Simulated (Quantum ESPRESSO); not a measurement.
**Strain and the band edges of CaS (Oldhamite)**

Wanted: volume and shear deformation potentials of CaS (Oldhamite), with elastic constants from the same runs.

Calculated with Quantum ESPRESSO 7.5; DFT LDA, scalar-relativistic, plane waves, PseudoDojo norm-conserving pseudopotentials.

The database entry behind the starting cell differs from later determinations by our own check (0.1 to 0.3 % short, probably kX units), so it need not match the best structure at ambient conditions.

### Step 1. Set-up

Symmetry: Fm-3m, No. 225, cubic system. The conventional cell has a = 5.686 Å, b = 5.686 Å, c = 5.686 Å, α = 90.00°, β = 90.00°, γ = 90.00°. Nearest to Ca lie 6 S at 2.84 Å. Nearest to S lie 6 Ca at 2.84 Å. Farther neighbours and most contacts between anions are not listed.

### Step 2. Ground state

The self-consistent density of the unstrained cell, on which its band runs build.

Contents of scf.in:

```
&CONTROL
  calculation = 'scf'
  prefix      = 'x'
  outdir      = './tmp'
  pseudo_dir  = './pseudo'
  tprnfor     = .true.
  tstress     = .true.
/
&SYSTEM
  ibrav       = 0
  nat         = 2
  ntyp        = 2
  ecutwfc     = 72.0
  occupations = 'fixed'
  nbnd        = 10
/
&ELECTRONS
  conv_thr         = 1.0d-12
  mixing_beta      = 0.7
  electron_maxstep = 100
/
ATOMIC_SPECIES
 Ca     40.0780  Ca.upf
 S      32.0600  S.upf
CELL_PARAMETERS angstrom
     0.000000000    2.843000000    2.843000000
     2.843000000    0.000000000    2.843000000
     2.843000000    2.843000000    0.000000000
ATOMIC_POSITIONS crystal
 Ca     0.000000000   0.000000000   0.000000000
 S      0.500000000   0.500000000   0.500000000
K_POINTS automatic
 8 8 8 0 0 0
```

The run is started by

```
$ OMP_NUM_THREADS=1 mpirun -n 4 pw.x -nk 4 -in scf.in > scf.out
```

What it wrote:

```text
Program PWSCF v.7.5

     This program is part of the open-source Quantum ESPRESSO suite
     for quantum simulation of materials; please cite
         "P. Giannozzi et al., J. Phys.:Condens. Matter 21 395502 (2009);
         "P. Giannozzi et al., J. Phys.:Condens. Matter 29 465901 (2017);
         "P. Giannozzi et al., J. Chem. Phys. 152 154105 (2020);
     in publications or presentations arising from this work. More details at

     Message from routine setup:
[...]
Total force =     0.000000     Total SCF correction =     0.000000

     Computing stress (Cartesian axis) and pressure

          total   stress  (Ry/bohr**3)                   (kbar)     P=      -38.94
  -0.00026473  -0.00000000  -0.00000000          -38.94       -0.00       -0.00
  -0.00000000  -0.00026473  -0.00000000           -0.00      -38.94       -0.00
   0.00000000  -0.00000000  -0.00026473            0.00       -0.00      -38.94

     Writing all to output data dir ./tmp/x.save/ :
     XML data file, charge density, pseudopotentials, collected wavefunctions

   JOB DONE.
[key lines of the parts left out:]
!    total energy              =     -99.79724137 Ry
convergence has been achieved in  12 iterations
```

Elapsed: 5.5 s, on 4 MPI ranks of Intel Xeon 6975P-C (Granite Rapids), shared host; peak memory 0.08 GiB.

Numbers from this step:

```yaml
free_energy: -1357.8106 eV
energy_per_atom: -678.9053 eV
volume_per_atom: 22.98 Å³
pressure: -3.894 GPa
gap_on_the_ground_state_mesh: 2.142 eV
```

At this level the gap is 2.14 eV on the k-mesh of the self-consistent run, which can miss the band edges.

### Step 3. Curvature at the band edges

The curvature is taken from levels at small steps around each extremum, in 13 directions and at two step lengths.

Contents of bands.in:

```
&CONTROL
  verbosity = 'high'
  calculation = 'bands'
  prefix      = 'x'
  outdir      = './tmp'
  pseudo_dir  = './pseudo'
/
&SYSTEM
  nbnd = 16
  ibrav       = 0
  nat         = 2
  ntyp        = 2
  ecutwfc     = 72.0
  occupations = 'fixed'
/
&ELECTRONS
  diago_full_acc = .true.
  diago_thr_init = 1.0d-9
  conv_thr         = 1.0d-12
  mixing_beta      = 0.7
  electron_maxstep = 100
/
ATOMIC_SPECIES
 Ca     40.0780  Ca.upf
 S      32.0600  S.upf
CELL_PARAMETERS angstrom
     0.000000000    2.843000000    2.843000000
     2.843000000    0.000000000    2.843000000
     2.843000000    2.843000000    0.000000000
ATOMIC_POSITIONS crystal
 Ca     0.000000000   0.000000000   0.000000000
 S      0.500000000   0.500000000   0.500000000
K_POINTS crystal
 106
   0.000000000 -0.500000000 -0.500000000 1
   0.000000000 -0.481900900 -0.481900900 1
   0.018099100 -0.500000000 -0.481900900 1
   0.018099100 -0.481900900 -0.500000000 1
   0.012797996 -0.487202004 -0.474404007 1
  -0.012797996 -0.487202004 -0.500000000 1
   0.012797996 -0.474404007 -0.487202004 1
  -0.012797996 -0.500000000 -0.487202004 1
      [... 98 more points cut here ...]
```

The run is started by

```
$ OMP_NUM_THREADS=1 mpirun -n 4 pw.x -nk 4 -in bands.in > bands.out
```

What it wrote:

```text
[banner, memory and clock lines left out]
Program PWSCF v.7.5

     Atomic positions and unit cell read from directory:
     ./tmp/x.save/

     Message from routine setup:
     using ibrav=0 with symmetry is DISCOURAGED, use correct ibrav instead

     G-vector sticks info

     bravais-lattice index     =            0
     lattice parameter (alat)  =       7.5979  a.u.
     unit-cell volume          =     310.1396 (a.u.)^3
     number of atoms/cell      =            2
     number of atomic types    =            2
     number of electrons       =        16.00
[...]
k =-0.6815 0.0000-0.0000 (  3242 PWs)   bands (ev):

   -32.9519 -14.3166 -14.2369 -14.2369  -4.8179   3.5292   5.0367   5.0367
[...]
k =-0.7071 0.0256-0.0000 (  3242 PWs)   bands (ev):

[...]
k =-0.7071 0.0000 0.0256 (  3242 PWs)   bands (ev):

[...]
[... levels at further points cut ...]
          k = 0.0111-0.0111-0.0111 (  3158 PWs)   bands (ev):

   -32.9683 -14.1852 -14.1848 -14.1848  -5.4572   5.8459   5.8551   5.8551
     9.7745   9.8273   9.8287   9.8287  10.4701  10.4701  16.5095  18.8767

     XML data file, pseudopotentials, collected wavefunctions
```

It took 12 s on 4 MPI ranks; peak memory 0.09 GiB.

Numbers from this step:

```
gap                             : 2.142 eV
least direct gap at the extrema : 2.966 eV
```

Principal masses from central differences at 0.008 and 0.03 1/Å; none where several bands meet, where no mass tensor could be fitted or where the gap at the point is too small for a parabola; 0.04 and 0.08 1/Å away from Γ, extrapolated to zero step, since the plane-wave count jumps with k. Band extrema:

```tsv
band	point	k1	k2	k3	valleys in the zone	degeneracy	E - E_VBM (eV)	direct gap there (eV)	m1 (m_e)	m2 (m_e)	m3 (m_e)	DOS mass of one valley (m_e)	conductivity mass (m_e)	non-parabolicity (1/eV)
conduction	X	0	-0.5	-0.5	3	1	2.142	2.966	0.299	0.299	1.42	0.503	0.406	-
valence	Γ	0	0	0	1	3	0	3.903	-	-	-	-	-	-
```

The refined gap is 2.142 eV, within a few meV of the value on the ground-state mesh. The valence top is threefold here, which spin–orbit coupling would split.

### Step 4. Ground state of the strained cell: uniform, +1 %

Uniform scaling of the cell gives the volume potentials and the stiffness against it.

The cell differs from the one that the last finished run ended in (a 4.021 → 4.061 Å, b 4.021 → 4.061 Å, c 4.021 → 4.061 Å).

Edit scf.in of step 2 so:

```diff
@@ -17,3 +17,3 @@
 &ELECTRONS
-  conv_thr         = 1.0d-12
+  conv_thr         = 1.0d-10
   mixing_beta      = 0.7
@@ -25,5 +25,5 @@
 CELL_PARAMETERS angstrom
-     0.000000000    2.843000000    2.843000000
-     2.843000000    0.000000000    2.843000000
-     2.843000000    2.843000000    0.000000000
+     0.000000000    2.871430000    2.871430000
+     2.871430000    0.000000000    2.871430000
+     2.871430000    2.871430000    0.000000000
 ATOMIC_POSITIONS crystal
@@ -32,2 +32,2 @@
 K_POINTS automatic
- 8 8 8 0 0 0
+ 6 6 6 0 0 0
```

The run is started by

```
$ OMP_NUM_THREADS=1 mpirun -n 4 pw.x -nk 4 -in scf.in > scf.out
```

What it wrote:

```text
[banner, memory and clock lines left out]
Program PWSCF v.7.5

     Message from routine setup:
     using ibrav=0 with symmetry is DISCOURAGED, use correct ibrav instead

     G-vector sticks info

     bravais-lattice index     =            0
     lattice parameter (alat)  =       7.6738  a.u.
     unit-cell volume          =     319.5371 (a.u.)^3
     number of atoms/cell      =            2
     number of atomic types    =            2
     number of electrons       =        16.00
[...]
atom    2 type  2   force =     0.00000000    0.00000000    0.00000000

     Total force =     0.000000     Total SCF correction =     0.000000

     Computing stress (Cartesian axis) and pressure

          total   stress  (Ry/bohr**3)                   (kbar)     P=      -53.05
  -0.00036061  -0.00000000  -0.00000000          -53.05       -0.00       -0.00
  -0.00000000  -0.00036061  -0.00000000           -0.00      -53.05       -0.00
  -0.00000000  -0.00000000  -0.00036061           -0.00       -0.00      -53.05

     XML data file, charge density, pseudopotentials, collected wavefunctions
[key lines of the parts left out:]
!    total energy              =     -99.79424776 Ry
convergence has been achieved in   9 iterations
```

Run time: 2.9 s. Hardware: 4 MPI ranks; peak memory 0.36 GiB; 11 s of CPU time.

The run ends at a pressure of -5.30 GPa.

### Step 5. Strained cell: uniform, +1 %

The levels at the band extrema in this cell.

Contents of bands.in:

```
&CONTROL
  verbosity = 'high'
  calculation = 'bands'
  prefix      = 'x'
  outdir      = './tmp'
  pseudo_dir  = './pseudo'
/
&SYSTEM
  nbnd = 16
  ibrav       = 0
  nat         = 2
  ntyp        = 2
  ecutwfc     = 72.0
  occupations = 'fixed'
/
&ELECTRONS
  diago_full_acc = .true.
  diago_thr_init = 1.0d-9
  conv_thr         = 1.0d-10
  mixing_beta      = 0.7
  electron_maxstep = 100
/
ATOMIC_SPECIES
 Ca     40.0780  Ca.upf
 S      32.0600  S.upf
CELL_PARAMETERS angstrom
     0.000000000    2.871430000    2.871430000
     2.871430000    0.000000000    2.871430000
     2.871430000    2.871430000    0.000000000
ATOMIC_POSITIONS crystal
 Ca     0.000000000   0.000000000   0.000000000
 S      0.500000000   0.500000000   0.500000000
K_POINTS crystal
 4
   0.000000000  0.500000000  0.500000000 1
   0.500000000  0.000000000  0.500000000 1
   0.500000000  0.500000000  0.000000000 1
   0.000000000  0.000000000  0.000000000 1
```

The run is started by

```
$ OMP_NUM_THREADS=1 mpirun -n 4 pw.x -nk 4 -in bands.in > bands.out
```

What it wrote:

```text
[banner, memory and clock lines left out]
Program PWSCF v.7.5

     Atomic positions and unit cell read from directory:
     ./tmp/x.save/

     Message from routine setup:
     using ibrav=0 with symmetry is DISCOURAGED, use correct ibrav instead

     G-vector sticks info

     bravais-lattice index     =            0
     lattice parameter (alat)  =       7.6738  a.u.
     unit-cell volume          =     319.5371 (a.u.)^3
     number of atoms/cell      =            2
     number of atomic types    =            2
     number of electrons       =        16.00
[...]
-33.3635 -14.7060 -14.6359 -14.6359  -5.0600   3.2846   4.7491   4.7491
     7.7598  10.9594  11.1791  12.0500  12.0662  12.0662  15.4914  17.1287

          k = 0.0000 0.7071 0.0000 (  3306 PWs)   bands (ev):

   -33.3635 -14.7060 -14.6359 -14.6359  -5.0600   3.2846   4.7491   4.7491
[...]
k = 0.0000 0.0000 0.7071 (  3306 PWs)   bands (ev):

[...]
k = 0.0000 0.0000 0.0000 (  3287 PWs)   bands (ev):

   -33.3775 -14.5897 -14.5897 -14.5897  -5.6692   5.5523   5.5523   5.5523
     9.2708   9.5210   9.5210   9.5210  10.1333  10.1333  16.1272  18.3784

     XML data file, pseudopotentials, collected wavefunctions
```

Elapsed: 1.3 s, on 4 MPI ranks; peak memory 0.36 GiB; 4.4 s of CPU time.

From the highest filled level of the list; bands 1 to 8 are filled. Levels at the listed points:

```tsv
k1	k2	k3	band 6 (eV)	band 7 (eV)	band 8 (eV)	band 9 (eV)	band 10 (eV)	band 11 (eV)
0	0.5	0.5	-2.268	-0.8033	-0.8033	2.208	5.407	5.627
0.5	0	0.5	-2.268	-0.8033	-0.8033	2.208	5.407	5.627
0.5	0.5	0	-2.268	-0.8033	-0.8033	2.208	5.407	5.627
0	0	0	0	0	0	3.718	3.969	3.969
```

### Step 6. Ground state of the strained cell: uniform, -1 %

The opposite sign, so that central differences cancel the even orders.

The cell differs from the one that the last finished run ended in (a 4.061 → 3.980 Å, b 4.061 → 3.980 Å, c 4.061 → 3.980 Å).

Edit scf.in of step 4 so:

```diff
@@ -25,5 +25,5 @@
 CELL_PARAMETERS angstrom
-     0.000000000    2.871430000    2.871430000
-     2.871430000    0.000000000    2.871430000
-     2.871430000    2.871430000    0.000000000
+     0.000000000    2.814570000    2.814570000
+     2.814570000    0.000000000    2.814570000
+     2.814570000    2.814570000    0.000000000
 ATOMIC_POSITIONS crystal
```

The run is started by

```
$ OMP_NUM_THREADS=1 mpirun -n 4 pw.x -nk 4 -in scf.in > scf.out
```

What it wrote:

```text
[banner, memory and clock lines left out]
Program PWSCF v.7.5

     Message from routine setup:
     using ibrav=0 with symmetry is DISCOURAGED, use correct ibrav instead

     G-vector sticks info

     bravais-lattice index     =            0
     lattice parameter (alat)  =       7.5219  a.u.
     unit-cell volume          =     300.9281 (a.u.)^3
     number of atoms/cell      =            2
     number of atomic types    =            2
     number of electrons       =        16.00
[...]
atom    2 type  2   force =     0.00000000    0.00000000   -0.00000000

     Total force =     0.000000     Total SCF correction =     0.000000

     Computing stress (Cartesian axis) and pressure

          total   stress  (Ry/bohr**3)                   (kbar)     P=      -22.45
  -0.00015258   0.00000000   0.00000000          -22.45        0.00        0.00
   0.00000000  -0.00015258   0.00000000            0.00      -22.45        0.00
   0.00000000   0.00000000  -0.00015258            0.00        0.00      -22.45

     XML data file, charge density, pseudopotentials, collected wavefunctions
[key lines of the parts left out:]
!    total energy              =     -99.79912578 Ry
convergence has been achieved in  10 iterations
```

It took 3 s on 4 MPI ranks; peak memory 0.36 GiB; 11 s of CPU time.

The run ends at a pressure of -2.25 GPa.

### Step 7. Strained cell: uniform, -1 %

Edit bands.in of step 5 so:

```diff
@@ -26,5 +26,5 @@
 CELL_PARAMETERS angstrom
-     0.000000000    2.871430000    2.871430000
-     2.871430000    0.000000000    2.871430000
-     2.871430000    2.871430000    0.000000000
+     0.000000000    2.814570000    2.814570000
+     2.814570000    0.000000000    2.814570000
+     2.814570000    2.814570000    0.000000000
 ATOMIC_POSITIONS crystal
```

The run is started by

```
$ OMP_NUM_THREADS=1 mpirun -n 4 pw.x -nk 4 -in bands.in > bands.out
```

What it wrote:

```text
[banner, memory and clock lines left out]
Program PWSCF v.7.5

     Atomic positions and unit cell read from directory:
     ./tmp/x.save/

     Message from routine setup:
     using ibrav=0 with symmetry is DISCOURAGED, use correct ibrav instead

     G-vector sticks info

     bravais-lattice index     =            0
     lattice parameter (alat)  =       7.5219  a.u.
     unit-cell volume          =     300.9281 (a.u.)^3
     number of atoms/cell      =            2
     number of atomic types    =            2
     number of electrons       =        16.00
[...]
-32.5291 -13.9189 -13.8280 -13.8280  -4.5630   3.7927   5.3371   5.3371
     8.2496  11.7008  12.1130  12.9305  12.9305  12.9774  16.5680  18.2003

          k = 0.0000 0.7071 0.0000 (  3138 PWs)   bands (ev):

   -32.5291 -13.9189 -13.8280 -13.8280  -4.5630   3.7927   5.3371   5.3371
[...]
k = 0.0000 0.0000 0.7071 (  3138 PWs)   bands (ev):

[...]
k = 0.0000 0.0000 0.0000 (  3119 PWs)   bands (ev):

   -32.5484 -13.7688 -13.7688 -13.7688  -5.2381   6.1818   6.1818   6.1818
    10.1365  10.1365  10.1365  10.2765  10.8023  10.8023  16.8925  19.4126

     XML data file, pseudopotentials, collected wavefunctions
```

Wall time 1.3 s (4 MPI ranks); peak memory 0.36 GiB; 4.5 s of CPU time.

From the highest filled level of the list; bands 1 to 8 are filled. Levels at the listed points:

```tsv
k1	k2	k3	band 6 (eV)	band 7 (eV)	band 8 (eV)	band 9 (eV)	band 10 (eV)	band 11 (eV)
0	0.5	0.5	-2.389	-0.8448	-0.8448	2.068	5.519	5.931
0.5	0	0.5	-2.389	-0.8448	-0.8448	2.068	5.519	5.931
0.5	0.5	0	-2.389	-0.8448	-0.8448	2.068	5.519	5.931
0	0	0	0	0	0	3.955	3.955	3.955
```

### Step 8. Ground state of the strained cell: along z, +1 %

A stretch along z lowers the symmetry: it can split degenerate edges and shift valleys on the z axis against those on x and y.

The cell differs from the one that the last finished run ended in (a 3.980 → 4.041 Å, b 3.980 → 4.041 Å, c 3.980 → 4.021 Å, γ 60.0 → 59.7°).

Edit scf.in of step 6 so:

```diff
@@ -25,5 +25,5 @@
 CELL_PARAMETERS angstrom
-     0.000000000    2.814570000    2.814570000
-     2.814570000    0.000000000    2.814570000
-     2.814570000    2.814570000    0.000000000
+     0.000000000    2.843000000    2.871430000
+     2.843000000    0.000000000    2.871430000
+     2.843000000    2.843000000    0.000000000
 ATOMIC_POSITIONS crystal
```

The run is started by

```
$ OMP_NUM_THREADS=1 mpirun -n 4 pw.x -nk 4 -in scf.in > scf.out
```

What it wrote:

```text
[banner, memory and clock lines left out]
Program PWSCF v.7.5

     Message from routine setup:
     using ibrav=0 with symmetry is DISCOURAGED, use correct ibrav instead

     G-vector sticks info

     bravais-lattice index     =            0
     lattice parameter (alat)  =       7.6359  a.u.
     unit-cell volume          =     313.2410 (a.u.)^3
     number of atoms/cell      =            2
     number of atomic types    =            2
     number of electrons       =        16.00
[...]
atom    2 type  2   force =     0.00000000    0.00000000    0.00000000

     Total force =     0.000000     Total SCF correction =     0.000000

     Computing stress (Cartesian axis) and pressure

          total   stress  (Ry/bohr**3)                   (kbar)     P=      -43.67
  -0.00027734  -0.00000000   0.00000000          -40.80       -0.00        0.00
  -0.00000000  -0.00027734   0.00000000           -0.00      -40.80        0.00
   0.00000000   0.00000000  -0.00033596            0.00        0.00      -49.42

     XML data file, charge density, pseudopotentials, collected wavefunctions
[key lines of the parts left out:]
!    total energy              =     -99.79626172 Ry
convergence has been achieved in  10 iterations
```

Run time: 5 s. Hardware: 4 MPI ranks; peak memory 0.36 GiB; 19 s of CPU time.

The run ends at a pressure of -4.37 GPa.

### Step 9. Strained cell: along z, +1 %

Edit bands.in of step 7 so:

```diff
@@ -26,5 +26,5 @@
 CELL_PARAMETERS angstrom
-     0.000000000    2.814570000    2.814570000
-     2.814570000    0.000000000    2.814570000
-     2.814570000    2.814570000    0.000000000
+     0.000000000    2.843000000    2.871430000
+     2.843000000    0.000000000    2.871430000
+     2.843000000    2.843000000    0.000000000
 ATOMIC_POSITIONS crystal
```

The run is started by

```
$ OMP_NUM_THREADS=1 mpirun -n 4 pw.x -nk 4 -in bands.in > bands.out
```

What it wrote:

```text
[banner, memory and clock lines left out]
Program PWSCF v.7.5

     Atomic positions and unit cell read from directory:
     ./tmp/x.save/

     Message from routine setup:
     using ibrav=0 with symmetry is DISCOURAGED, use correct ibrav instead

     G-vector sticks info

     bravais-lattice index     =            0
     lattice parameter (alat)  =       7.6359  a.u.
     unit-cell volume          =     313.2410 (a.u.)^3
     number of atoms/cell      =            2
     number of atomic types    =            2
     number of electrons       =        16.00
[...]
-33.0896 -14.4470 -14.3727 -14.3710  -4.8950   3.4598   4.9203   4.9364
     7.9186  11.2046  11.4846  12.3249  12.3583  12.3693  15.8520  17.4578

          k = 0.0000 0.7107 0.0000 (  3258 PWs)   bands (ev):

   -33.0896 -14.4470 -14.3727 -14.3710  -4.8950   3.4598   4.9203   4.9364
[...]
k = 0.0000 0.0000 0.7036 (  3258 PWs)   bands (ev):

[...]
k = 0.0000 0.0000 0.0000 (  3223 PWs)   bands (ev):

   -33.1054 -14.3218 -14.3198 -14.3198  -5.5294   5.7519   5.7587   5.7587
     9.5888   9.6760   9.7466   9.7466  10.3435  10.3702  16.3781  18.6943

     XML data file, pseudopotentials, collected wavefunctions
```

Run time: 1.3 s. Hardware: 4 MPI ranks; peak memory 0.36 GiB.

From the highest filled level of the list; bands 1 to 8 are filled. Levels at the listed points:

```tsv
k1	k2	k3	band 6 (eV)	band 7 (eV)	band 8 (eV)	band 9 (eV)	band 10 (eV)	band 11 (eV)
0	0.5	0.5	-2.299	-0.8384	-0.8223	2.16	5.446	5.726
0.5	0	0.5	-2.299	-0.8384	-0.8223	2.16	5.446	5.726
0.5	0.5	0	-2.333	-0.7972	-0.7972	2.165	5.427	5.738
0	0	0	-0.0068	0	0	3.83	3.917	3.988
```

(Continued in part 2 of 2.)

[Launcher and loader lines and one remark on files are left out of these logs.]

[Logs are printed without paths, hosts, clocks, repeated set-up lines and the standing remarks that a program may print on its own settings, such as how far it seeks lower states.]

[Hosts, paths, dates, database ids (printed as entryN), source tags and the programs' standing remarks are cut or masked in the printed files.]
